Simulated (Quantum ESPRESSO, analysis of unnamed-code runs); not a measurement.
# V_O in MgO (Fm-3m): configuration coordinates (+1/0) (Quantum ESPRESSO)

How strongly does a change of charge (+1/0) at V_O couple to the lattice of MgO (Fm-3m)? Model: a cell of 32 host atoms with 1 O taken out.

Program: Quantum ESPRESSO 7.5. Level of theory: Quantum ESPRESSO plane-wave DFT, PBEsol, GBRV 1.5 PBEsol potentials; two charge states of a defect supercell and the line between their minima. Results are calculated unless marked as measured.

Report form: the programs' logs are mostly left out.

## 1. Starting point

The cell holds 31 atoms: 16 Mg and 15 O. Cell: a = 7.300 Å, b = 7.300 Å, c = 7.300 Å, α = 109.5°, β = 109.5°, γ = 109.5°. It derives from MgO. Nearest the centre at fractional (0.500, 0.500, 0.500): Mg12 at 2.10 Å, Mg15 at 2.11 Å, Mg16 at 2.11 Å, Mg6 at 2.11 Å, Mg10 at 2.12 Å, Mg7 at 2.13 Å, O27 at 2.96 Å, O24 at 2.97 Å. The cell carries charge +1.

The host's cell was relaxed beforehand at this level; the supercell's shortest repeat is 7.3 Å, and it is sampled at the zone centre.

## 2. Relaxation at charge +1

Each charge is relaxed from slightly displaced atoms, without symmetry and at a held total moment; a net charge is offset by a uniform background.

pw.in reads:

```
&CONTROL
  calculation = 'relax'
  prefix = 'pwscf'
  outdir = './tmp'
  pseudo_dir = './pseudo'
  tprnfor = .true.
  disk_io = 'low'
  nstep = 90
  forc_conv_thr = 0.00047
  etot_conv_thr = 0.0001
/
&SYSTEM
  ibrav = 0
  nat = 31
  ntyp = 2
  ecutwfc = 45
  ecutrho = 360
  nbnd = 133
  occupations = 'smearing'
  smearing = 'fd'
  degauss = 0.00073499
  nspin = 2
  starting_magnetization(1) = 0.05
  starting_magnetization(2) = 0.0833
  tot_magnetization = 1
  tot_charge = 1
  nosym = .true.
/
&ELECTRONS
  conv_thr = 3d-08
  electron_maxstep = 100
  mixing_beta = 0.3
/
&IONS
  ion_dynamics = 'bfgs'
/
ATOMIC_SPECIES
Mg    24.3050 mg_pbesol_v1.4.uspp.F.UPF
O     15.9990 o_pbesol_v1.2.uspp.F.UPF
CELL_PARAMETERS angstrom
  -4.2148802397    4.2148802397    4.2148802397
   4.2148802397   -4.2148802397    4.2148802397
   4.2148802397    4.2148802397   -4.2148802397
ATOMIC_POSITIONS crystal
Mg     0.0000437872   -0.0004856147    0.0005337797
Mg    -0.0025735915    0.2466507262    0.7476062262
Mg     0.0015089552    0.4992311829    0.5024918125
Mg     0.0015066781    0.7495309691    0.2497675506
Mg     0.2482922649    0.0001355242    0.7485318910
Mg     0.2467938052    0.2504229434    0.4988453207
Mg     0.2444281819    0.4933397435    0.2443223289
Mg     0.2482273836    0.7500643670   -0.0026736304
[... 19 atom lines left out ...]
O      0.7504125004   -0.0007552721    0.7500870286
O      0.7479971164    0.2496284491    0.4976665683
O      0.7532371316    0.5003727993    0.2512857066
O      0.7505845566    0.7493522713    0.0011463625
K_POINTS gamma
```

Command:

```sh
> OMP_NUM_THREADS=1 mpirun -n 4 pw.x -in pw.in > pw.out
```

Run time: 2.3 min. Hardware: 4 MPI ranks of Arm Neoverse V1, shared host; peak memory 0.87 GiB.

Step by step:

```tsv
step	energy less that of the first step (eV)
0	0.0000
1	-0.3746
2	-0.5779
3	-0.6104
4	-0.6138
5	-0.6165
6	-0.6188
7	-0.6192
8	-0.6193
9	-0.6194
```

The atoms that moved most (Å):

```tsv
atom	dx	dy	dz	length
Mg12	0.104	-0.013	0.008	0.105
Mg15	0.013	0.098	-0.025	0.102
Mg6	-0.016	0.023	-0.094	0.098
Mg10	-0.094	0.004	-0.006	0.095
Mg16	0.018	-0.009	0.091	0.093
Mg7	0.022	-0.075	0.023	0.081
O23	-0.035	-0.014	0.033	0.050
O22	0.029	0.029	-0.002	0.041
```

The relaxed structure:

```
CELL_PARAMETERS angstrom
-4.21488 4.21488 4.21488
4.21488 -4.21488 4.21488
4.21488 4.21488 -4.21488
ATOMIC_POSITIONS crystal
Mg 0.99984 0.99881 0.99974
Mg 0.99968 0.24876 0.74957
Mg 0.99995 0.49886 0.49974
Mg 0.99987 0.74882 0.24967
Mg 0.24991 0.99887 0.74969
Mg 0.23844 0.23746 0.49976
Mg 0.23837 0.49874 0.23809
Mg 0.24991 0.74891 0.99979
Mg 0.49979 0.99872 0.49968
Mg 0.49994 0.23737 0.23824
Mg 0.49981 0.49887 0.99974
Mg 0.49989 0.76035 0.76124
Mg 0.74985 0.99882 0.24972
Mg 0.74989 0.24891 0.99971
Mg 0.76124 0.49880 0.76109
Mg 0.76142 0.76034 0.49975
O 0.99981 0.99884 0.49959
O 0.00392 0.25087 0.25173
O 0.99978 0.49880 0.99960
O 0.99582 0.74685 0.74764
O 0.25193 0.00286 0.25175
O 0.25185 0.25077 0.00368
O 0.25186 0.49892 0.74776
O 0.25193 0.74674 0.49966
O 0.49993 0.99889 0.99973
O 0.49981 0.25087 0.74760
O 0.49978 0.74670 0.25171
O 0.74777 0.99472 0.74766
O 0.74777 0.25072 0.49965
O 0.74785 0.49883 0.25171
O 0.74778 0.74677 0.99566
```

Levels next to the filling edge at the end (bands from 1, the run's own zero):

```tsv
spin	band	energy (eV)	filled by count
up	121	6.894	yes
up	122	7.335	yes
up	123	7.335	yes
up	124	7.335	yes
up	125	9.021	yes
up	126	13.109	no
up	127	14.251	no
up	128	14.252	no
up	129	14.255	no
up	130	16.406	no
down	120	6.908	yes
down	121	6.908	yes
down	122	7.353	yes
down	123	7.353	yes
down	124	7.354	yes
down	125	10.255	no
down	126	13.480	no
down	127	14.950	no
down	128	14.951	no
down	129	14.954	no
```

First to last step the energy falls by 0.619 eV; the largest move, 0.10 Å, is that of Mg12.

## 3. Relaxation at charge 0

The state with one electron more starts from the ideal cell with other random displacements.

pw.in reads:

```
&CONTROL
  calculation = 'relax'
  prefix = 'pwscf'
  outdir = './tmp'
  pseudo_dir = './pseudo'
  tprnfor = .true.
  disk_io = 'low'
  nstep = 90
  forc_conv_thr = 0.00047
  etot_conv_thr = 0.0001
/
&SYSTEM
  ibrav = 0
  nat = 31
  ntyp = 2
  ecutwfc = 45
  ecutrho = 360
  nbnd = 133
  occupations = 'smearing'
  smearing = 'fd'
  degauss = 0.00073499
  nosym = .true.
/
&ELECTRONS
  conv_thr = 3d-08
  electron_maxstep = 100
  mixing_beta = 0.5
/
&IONS
  ion_dynamics = 'bfgs'
/
ATOMIC_SPECIES
Mg    24.3050 mg_pbesol_v1.4.uspp.F.UPF
O     15.9990 o_pbesol_v1.2.uspp.F.UPF
CELL_PARAMETERS angstrom
  -4.2148802397    4.2148802397    4.2148802397
   4.2148802397   -4.2148802397    4.2148802397
   4.2148802397    4.2148802397   -4.2148802397
ATOMIC_POSITIONS crystal
Mg     0.0010284684    0.0029102405    0.0018625561
Mg    -0.0023871213    0.2446989644    0.7483198576
[... 3 atom lines left out ...]
Mg     0.2508835351    0.2509360709    0.4993196668
Mg     0.2480197709    0.5007842328    0.2490857957
[... 2 atom lines left out ...]
Mg     0.4987372627    0.2499478573    0.2491072311
[... 1 atom line left out ...]
Mg     0.4983994422    0.7431053850    0.7477188702
[... 2 atom lines left out ...]
Mg     0.7493954967    0.5020779788    0.7524482942
Mg     0.7502196405    0.7516703674    0.4979803353
[... 14 atom lines left out ...]
O      0.7497700609    0.7495023950   -0.0008066266
K_POINTS gamma
```

Elapsed: 73 s, on 4 MPI ranks; peak memory 0.74 GiB.

Step by step:

```tsv
step	energy less that of the first step (eV)
0	0.0000
1	-0.0706
2	-0.1159
3	-0.1359
4	-0.1375
5	-0.1391
6	-0.1402
7	-0.1403
8	-0.1404
9	-0.1405
```

The atoms that moved most (Å):

```tsv
atom	dx	dy	dz	length
Mg12	0.057	-0.018	0.028	0.066
Mg4	-0.007	-0.039	0.014	0.042
Mg6	-0.002	-0.002	-0.040	0.040
Mg15	-0.026	0.027	0.006	0.038
Mg10	-0.037	0.003	0.003	0.037
O24	-0.028	0.018	0.005	0.034
Mg2	0.014	-0.011	0.027	0.032
O22	0.018	0.008	-0.023	0.031
```

Final coordinates:

```
CELL_PARAMETERS angstrom
-4.21488 4.21488 4.21488
4.21488 -4.21488 4.21488
4.21488 4.21488 -4.21488
ATOMIC_POSITIONS crystal
Mg 0.99952 0.99957 0.99871
Mg 0.99957 0.24954 0.74871
Mg 0.99957 0.49964 0.49877
Mg 0.99953 0.74961 0.24880
Mg 0.24957 0.99960 0.74879
Mg 0.24590 0.24596 0.49874
Mg 0.24583 0.49961 0.24508
Mg 0.24956 0.74964 0.99878
Mg 0.49955 0.99964 0.49873
Mg 0.49953 0.24598 0.24514
Mg 0.49953 0.49958 0.99875
Mg 0.49949 0.75317 0.75233
Mg 0.74948 0.99956 0.24873
Mg 0.74955 0.24960 0.99877
Mg 0.75326 0.49963 0.75249
Mg 0.75315 0.75324 0.49877
O 0.99956 0.99957 0.49876
O 0.99988 0.24976 0.24894
O 0.99956 0.49961 0.99879
O 0.99914 0.74938 0.74857
O 0.24975 0.00008 0.24901
O 0.24974 0.24984 0.99925
O 0.24977 0.49955 0.74852
O 0.24977 0.74936 0.49873
O 0.49952 0.99959 0.99873
O 0.49959 0.24984 0.74859
O 0.49953 0.74942 0.24896
O 0.74931 0.99915 0.74850
O 0.74938 0.24983 0.49877
O 0.74928 0.49958 0.24900
O 0.74931 0.74939 0.99832
```

Levels next to the filling edge at the end (bands from 1, the run's own zero):

```tsv
spin	band	energy (eV)	filled by count
both	121	6.787	yes
both	122	7.313	yes
both	123	7.313	yes
both	124	7.313	yes
both	125	9.516	yes
both	126	13.166	no
both	127	14.455	no
both	128	14.456	no
both	129	14.458	no
both	130	16.402	no
```

From the first step to the last the energy fell by 0.140 eV, and the largest move was 0.07 Å (Mg12).

## 4. Single points along the line

The straight line between the two minima reduces the change of structure to one coordinate; points past both ends test how harmonic the wells are.

R(λ) = R₀ + λ (R₁ − R₀), centre of mass held: λ = 0 is the minimum of charge 0, λ = 1 that of charge +1. One of the runs, charge +1 at λ = 0:

pw.in reads:

```
&CONTROL
  calculation = 'scf'
  prefix = 'pwscf'
  outdir = './tmp'
  pseudo_dir = './pseudo'
  tprnfor = .true.
  disk_io = 'low'
/
&SYSTEM
  ibrav = 0
  nat = 31
  ntyp = 2
  ecutwfc = 45
  ecutrho = 360
  nbnd = 133
  occupations = 'smearing'
  smearing = 'fd'
  degauss = 0.00073499
  nspin = 2
  starting_magnetization(1) = 0.05
  starting_magnetization(2) = 0.0833
  tot_magnetization = 1
  tot_charge = 1
  nosym = .true.
/
&ELECTRONS
  conv_thr = 3d-08
  electron_maxstep = 100
  mixing_beta = 0.3
  startingpot = 'file'
  startingwfc = 'file'
/
ATOMIC_SPECIES
Mg    24.3050 mg_pbesol_v1.4.uspp.F.UPF
O     15.9990 o_pbesol_v1.2.uspp.F.UPF
CELL_PARAMETERS angstrom
  -4.2148802397    4.2148802397    4.2148802397
   4.2148802397   -4.2148802397    4.2148802397
   4.2148802397    4.2148802397   -4.2148802397
ATOMIC_POSITIONS crystal
Mg    -0.0004813489   -0.0004293199   -0.0012866025
Mg    -0.0004306826    0.2495425886    0.7487097390
[... 3 atom lines left out ...]
Mg     0.2459010965    0.2459620847    0.4987439858
Mg     0.2458268749    0.4996148896    0.2450769245
[... 2 atom lines left out ...]
Mg     0.4995305942    0.2459826563    0.2451428329
[... 1 atom line left out ...]
Mg     0.4994891283    0.7531734255    0.7523262018
[... 2 atom lines left out ...]
Mg     0.7532605274    0.4996257215    0.7524878686
Mg     0.7531500813    0.7532374913    0.4987741791
[... 14 atom lines left out ...]
O      0.7493112552    0.7493899685   -0.0016809378
K_POINTS gamma
```

The job ended after 26 s (4 MPI ranks; peak memory 0.77 GiB).

Energies over each state's relaxed minimum (eV):

```tsv
λ	Q (amu½ Å)	charge +1	charge 0
-0.5	-0.426	0.6828	0.0672
0	0.000	0.3044	0.0000
0.33	0.281	0.1370	0.0282
0.67	0.570	0.0334	0.1159
1	0.851	0.0000	0.2570
1.5	1.277	0.0762	0.5736
```

The 10 points took 2.9 min together.

## 5. Configuration-coordinate diagram

Each curve is fitted by a parabola E = ½ Ω² Q² through its minimum; S = relaxation energy / ħΩ.

ΔQ = 0.851 amu½ Å, ΔR = 0.178 Å, modal mass 22.8 amu.

```tsv
state	ħΩ (meV)	relaxation energy (eV)	S	largest miss (meV)
charge +1	59.2	0.304	5.14	0.7
charge 0	54.3	0.257	4.73	3.3
```

## 6. Results

| Quantity | Value |
| --- | --- |
| ΔQ | 0.85 amu½ Å |
| relaxation energy of charge plus 1 | 0.30 eV |
| relaxation energy of charge 0 | 0.26 eV |
| Huang–Rhys factor of charge 0 | 4.7 |

In words: The change of charge moves the atoms by ΔQ = 0.85 amu½ Å, and the cell's lattice takes up 0.30 eV (charge +1) and 0.26 eV (charge 0). From the minimum of charge 0 to that of charge +1 the largest moves are about 0.07 Å, by 6 Mg atoms, 2.1 Å from the defect's centre. These are differences at fixed charge from uncorrected cell energies; ions beyond the cell can't answer, so in an ionic host they are too small. No level is placed here, since that needs the host's edges and a correction. The runs told in this session's steps took 6.4 min of wall time together, on 4 MPI ranks. Limits: one start from small random displacements, which can miss a deeper distorted minimum; one cell of 31 atoms at the zone centre, images 7.3 Å apart; that one point can miss the host's band edges, so a level near an edge may be bound by the sampling alone; PBEsol makes the gap too small and tends to spread out bound carriers.

[Logs are printed without paths, hosts, clocks, repeated set-up lines and the standing remarks that a program may print on its own settings, such as how far it seeks lower states.]

[Hosts, paths, dates, database ids (printed as entryN), source tags and the programs' standing remarks are cut or masked in the printed files.]
